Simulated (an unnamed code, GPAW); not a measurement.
## Energy-loss spectra of Ca3GeP (model structure) at finite momentum

What would EELS show for Ca3GeP (model structure) at finite q? The cell was made here by substitution or stacking, whether or not such a phase is known. It was built so: All N replaced by P in the Pm-3m structure of Ca3GeN. The cell is first relaxed with the unnamed code.

Method: DFT, RPBE, plane-wave PAW (GPAW data sets), scalar-relativistic, RPA, finite momentum transfer, in GPAW 26.7.0.

Report form: the programs' logs are mostly left out.

## Step 1: Starting point

Symmetry: Pm-3m, No. 221, cubic system. Conventional cell: a = 4.972 Å, b = 4.972 Å, c = 4.972 Å, α = 90.00°, β = 90.00°, γ = 90.00°. Nearest to Ge lie 12 Ca at 3.52 Å. Nearest to Ca lie 2 P at 2.49 Å and 4 Ge at 3.52 Å and 8 Ca at 3.52 Å. Nearest to P lie 6 Ca at 2.49 Å. All N replaced by P in the Pm-3m structure of Ca3GeN. Farther neighbours are not listed.

## Step 2: Relaxation

The structure was built or cut out here, so it is relaxed before any spectrum is computed.

This step: DFT, RPBE, plane-wave PAW, default files, scalar-relativistic, relaxation (unnamed code).

File input.yaml:

```yaml
crystal:
  lattice:
    - [4.97167624, 0.0, 0.0]
    - [0.0, 4.97167624, 0.0]
    - [0.0, 0.0, 4.97167624]
  atoms:
    - { symbol: Ge, position: [0.0, 0.0, 0.0] }
    - { symbol: Ca, position: [0.5, 0.5, 0.0] }
    - { symbol: Ca, position: [0.5, 0.0, 0.5] }
    - { symbol: Ca, position: [0.0, 0.5, 0.5] }
    - { symbol: P, position: [0.5, 0.5, 0.5] }
kpoints:
  mp_grid: { grid: [5, 5, 5] }
scf:
  occupations: { method: fermi_dirac, width: 0.05 }
hamiltonian:
  xc: rpbe
output:
  forces: true
  stress: true
  write_density: true
  write_potential: true
  elf: true
  volumetric_format: npy
relax:
  f_tol: 0.02
  max_steps: 50
  cell: {}
```

On the command line:

```bash
$ dft run input.yaml --threads 1 --pin off --max-ram 4096MiB --backend cpu --events-out ev --progress --plain --runs-dir out
```

The job ended after 19 s (1 thread of AMD EPYC 9R14 (Zen 4), shared host; peak memory 0.48 GiB).

Step by step:

| step | energy less that of the first step (eV) | largest force component (eV/Å) | pressure (GPa) | volume (Å³) |
| --- | --- | --- | --- | --- |
| 1 | 0.0000 | 0.0000 | 15.47 | 122.89 |
| 2 | -1.1812 | 0.0000 | 5.61 | 141.75 |
| 3 | -1.4620 | 0.0000 | 1.35 | 155.26 |
| 4 | -1.4845 | 0.0000 | 0.18 | 160.11 |
| 5 | -1.4849 | 0.0000 | 0.01 | 160.90 |
| 6* | -1.4989 | 0.0000 | 0.17 | 160.90 |
| 7 | -1.4993 | 0.0000 | 0.01 | 161.67 |
| 8* | -1.4994 | 0.0000 | 0.01 | 161.67 |

Relaxation steps marked * repeat the geometry before them on a plane-wave basis chosen anew for their cell, so energy and pressure can jump there.

The run keeps the 48 symmetry operations that it works with, so distortions that break them were not tested.

| conventional cell, symmetrised | before | after | change |
| --- | --- | --- | --- |
| a (Å) | 4.972 | 5.448 | +9.6 % |
| b (Å) | 4.972 | 5.448 | +9.6 % |
| c (Å) | 4.972 | 5.448 | +9.6 % |
| volume (Å³/atom) | 24.58 | 32.33 | +31.6 % |

The relaxed structure:

```cif
data_structure
_symmetry_space_group_name_H-M 'P 1'
_symmetry_Int_Tables_number 1
_cell_length_a 5.4477
_cell_length_b 5.4477
_cell_length_c 5.4477
_cell_angle_alpha 90.000
_cell_angle_beta 90.000
_cell_angle_gamma 90.000
_cell_volume 161.67
loop_
_atom_site_label
_atom_site_type_symbol
_atom_site_fract_x
_atom_site_fract_y
_atom_site_fract_z
_atom_site_occupancy
Ge1 Ge 0.00000 0.00000 0.00000 1
Ca2 Ca 0.50000 0.50000 0.00000 1
Ca3 Ca 0.50000 0.00000 0.50000 1
Ca4 Ca 0.00000 0.50000 0.50000 1
P5 P 0.50000 0.50000 0.50000 1
```

The relaxation ends with a pressure of 0.01 GPa.

## Step 3: Ground state

The self-consistent density comes first; it also tells whether there is a gap, which decides the occupations and the need for a Drude term.

This step: DFT, RPBE, plane-wave PAW (GPAW data sets), scalar-relativistic, ground state (GPAW 26.7.0).

File gs.py:

```python
from ase import Atoms
from ase.dft.bandgap import bandgap
from gpaw import GPAW, PW, FermiDirac

atoms = Atoms(['Ge', 'Ca', 'Ca', 'Ca', 'P'],
              cell=[[5.447687639900, 0.000000000000, 0.000000000000],
                    [0.000000000000, 5.447687639900, 0.000000000000],
                    [0.000000000000, 0.000000000000, 5.447687639900]],
              scaled_positions=[[1.000000000000, 1.000000000000, 0.000000000000],
                                [0.500000000000, 0.500000000000, 1.000000000000],
                                [0.500000000000, 1.000000000000, 0.500000000000],
                                [0.000000000000, 0.500000000000, 0.500000000000],
                                [0.500000000000, 0.500000000000, 0.500000000000]],
              pbc=[True, True, True])
atoms.calc = GPAW(mode=PW(400), xc='RPBE', kpts={'size': (4, 4, 4), 'gamma': True},
                  occupations=FermiDirac(0.05), maxiter=150, txt='gs.txt')
print('energy (eV)', atoms.get_potential_energy())
print('Fermi level (eV)', atoms.calc.get_fermi_level())
print('valence electrons', atoms.calc.get_number_of_electrons())
print('gap (eV)', bandgap(atoms.calc, output=None)[0])
print('direct gap (eV)', bandgap(atoms.calc, direct=True, output=None)[0])
atoms.calc.write('gs.gpw')
```

On the command line:

```bash
$ OMP_NUM_THREADS=1 python gs.py
```

Numbers from this step:

```
energy       : -17.62 eV
Fermi energy : 3.573 eV
electrons    : 39
```

There are states at the Fermi level within the smearing, so the occupations stay smeared.

## Step 4: Bands for the response

At the fixed density, many empty bands are solved on the mesh of the response, since the spectrum sums over them.

This step: DFT, RPBE, plane-wave PAW (GPAW data sets), scalar-relativistic, bands at fixed density (GPAW 26.7.0).

File nscf.py:

```python
from ase.dft.bandgap import bandgap
from gpaw import GPAW, FermiDirac

calc = GPAW('gs.gpw').fixed_density(kpts={'size': (6, 6, 6), 'gamma': True}, nbands=78, convergence={'bands': 72},
                                    occupations=FermiDirac(0.05), txt='nscf.txt')
print('gap (eV)', bandgap(calc, output=None)[0])
print('direct gap (eV)', bandgap(calc, direct=True, output=None)[0])
print('top band over the Fermi level (eV)', min(calc.get_eigenvalues(kpt=k)[71] for k in range(len(calc.get_ibz_k_points()))) - calc.get_fermi_level())
calc.write('full.gpw', mode='all')
```

On the command line:

```bash
$ OMP_NUM_THREADS=1 python nscf.py
```

## Step 5: Loss at finite momentum

The inverse dielectric function at finite momentum is what electrons and inelastic X-rays measure.

This step: DFT, RPBE, plane-wave PAW (GPAW data sets), scalar-relativistic, RPA, finite momentum transfer (GPAW 26.7.0).

File eels.py:

```python
import numpy as np
from gpaw.response.df import DielectricFunction

df = DielectricFunction('full.gpw', frequencies={'type': 'nonlinear', 'domega0': 0.03, 'omega2': 8},
                        ecut=80,
                        eta=0.15,
                        nbands=72,
                        txt='df.txt')
for i, q_c in enumerate([[0.1666666667, 0.1666666667, 0.1666666667], [0.3333333333, 0.3333333333, 0.3333333333], [0.5000000000, 0.5000000000, 0.5000000000]]):
    df.get_eels_spectrum(xc='RPA', q_c=np.array(q_c), filename=f'eels_{i}.csv')
```

On the command line:

```bash
$ OMP_NUM_THREADS=1 python eels.py
```

Numbers from this step:

* centre of weight of the strongest loss peak in the window: 11.73 eV

The loss function −Im 1/ε(q,E) has structure finer than the step of the table below, so its rows give means over 0.5 eV, whole bins alone (the curve runs from 0 to 19.4 eV). Peaks (eV: height): q = 0.33 Å⁻¹ 10.81: 1.92, 12.42: 1.68; q = 0.67 Å⁻¹ 7.73: 0.514, 11.71: 1.21; q = 1.00 Å⁻¹ 5.08: 0.335, 11.56: 0.769, 15.83: 0.973.

The momentum lies along (0.58, 0.58, 0.58); shown as far as the bands summed reach, 19 eV; sum at mesh points, not converged in k. The loss function −Im 1/ε(q,E) by energy loss; means over each step:

| energy loss (eV) | q = 0.33 Å⁻¹ | q = 0.67 Å⁻¹ | q = 1.00 Å⁻¹ |
| --- | --- | --- | --- |
| 0.5 | 0.0400 | 0.0185 | 0.0151 |
| 1.0 | 0.0817 | 0.0554 | 0.0333 |
| 1.5 | 0.0588 | 0.0486 | 0.0326 |
| 2.0 | 0.0667 | 0.0570 | 0.0447 |
| 2.5 | 0.1000 | 0.111 | 0.0949 |
| 3.0 | 0.128 | 0.179 | 0.145 |
| 3.5 | 0.161 | 0.202 | 0.179 |
| 4.0 | 0.220 | 0.172 | 0.176 |
| 4.5 | 0.255 | 0.193 | 0.206 |
| 5.0 | 0.283 | 0.264 | 0.309 |
| 5.5 | 0.331 | 0.334 | 0.306 |
| 6.0 | 0.370 | 0.355 | 0.238 |
| 6.5 | 0.368 | 0.333 | 0.232 |
| 7.0 | 0.359 | 0.384 | 0.326 |
| 7.5 | 0.423 | 0.478 | 0.400 |
| 8.0 | 0.475 | 0.460 | 0.370 |
| 8.5 | 0.661 | 0.427 | 0.346 |
| 9.0 | 0.692 | 0.368 | 0.338 |
| 9.5 | 0.664 | 0.561 | 0.443 |
| 10.0 | 1.03 | 0.841 | 0.584 |
| 10.5 | 1.47 | 1.03 | 0.684 |
| 11.0 | 1.90 | 1.00 | 0.672 |
| 11.5 | 1.55 | 1.10 | 0.730 |
| 12.0 | 1.51 | 1.13 | 0.700 |
| 12.5 | 1.66 | 1.15 | 0.619 |
| 13.0 | 1.46 | 1.13 | 0.616 |
| 13.5 | 1.13 | 1.06 | 0.697 |
| 14.0 | 0.897 | 1.06 | 0.713 |
| 14.5 | 0.754 | 0.964 | 0.805 |
| 15.0 | 0.714 | 0.943 | 0.769 |
| 15.5 | 0.813 | 0.973 | 0.843 |
| 16.0 | 0.705 | 0.984 | 0.950 |
| 16.5 | 0.593 | 0.809 | 0.857 |
| 17.0 | 0.522 | 0.720 | 0.847 |
| 17.5 | 0.463 | 0.571 | 0.788 |
| 18.0 | 0.441 | 0.490 | 0.702 |
| 18.5 | 0.371 | 0.454 | 0.606 |
| 19.0 | 0.340 | 0.410 | 0.659 |

## Step 6: A changed input

In this try the input is made faulty on purpose, to show what that does.

eels.py: that of step 5 with these lines changed.

```diff
@@ -8,3 +8,3 @@
                         txt='df.txt')
-for i, q_c in enumerate([[0.1666666667, 0.1666666667, 0.1666666667], [0.3333333333, 0.3333333333, 0.3333333333], [0.5000000000, 0.5000000000, 0.5000000000]]):
+for i, q_c in enumerate([[0.0137000000, 0.0000000000, 0.0000000000]]):
     df.get_eels_spectrum(xc='RPA', q_c=np.array(q_c), filename=f'eels_{i}.csv')
```

On the command line:

```bash
$ OMP_NUM_THREADS=1 python eels.py
```

The run ended with an error.

The program's message: “ValueError: Requested k-point is not on the grid. Please check that your q-points of interest are commensurate with the k-point grid.”

The fault put into the input: a momentum transfer that is no difference of mesh points.

The base run's input doesn't have this fault.

## Step 7: Summary of results

* centre of weight of the strongest loss peak in the window (loss at finite momentum, q = 0.33 per Å): 11.7 eV

In words: At q = 0.33 Å⁻¹ the loss function has distinct maxima near 8.7 eV, 10.8 eV, 12.4 eV and 15.6 eV. Heights and fine structure depend on the k-mesh and the broadening typed. The window ends at 19 eV, and stronger loss can lie above it. 

[Machine, clock and banner lines and Python warnings are left out of the logs.]

[Logs are printed without paths, hosts, clocks, repeated set-up lines and the standing remarks that a program may print on its own settings, such as how far it seeks lower states.]

[Hosts, paths, dates, database ids (printed as entryN), source tags and the programs' standing remarks are cut or masked in the printed files.]
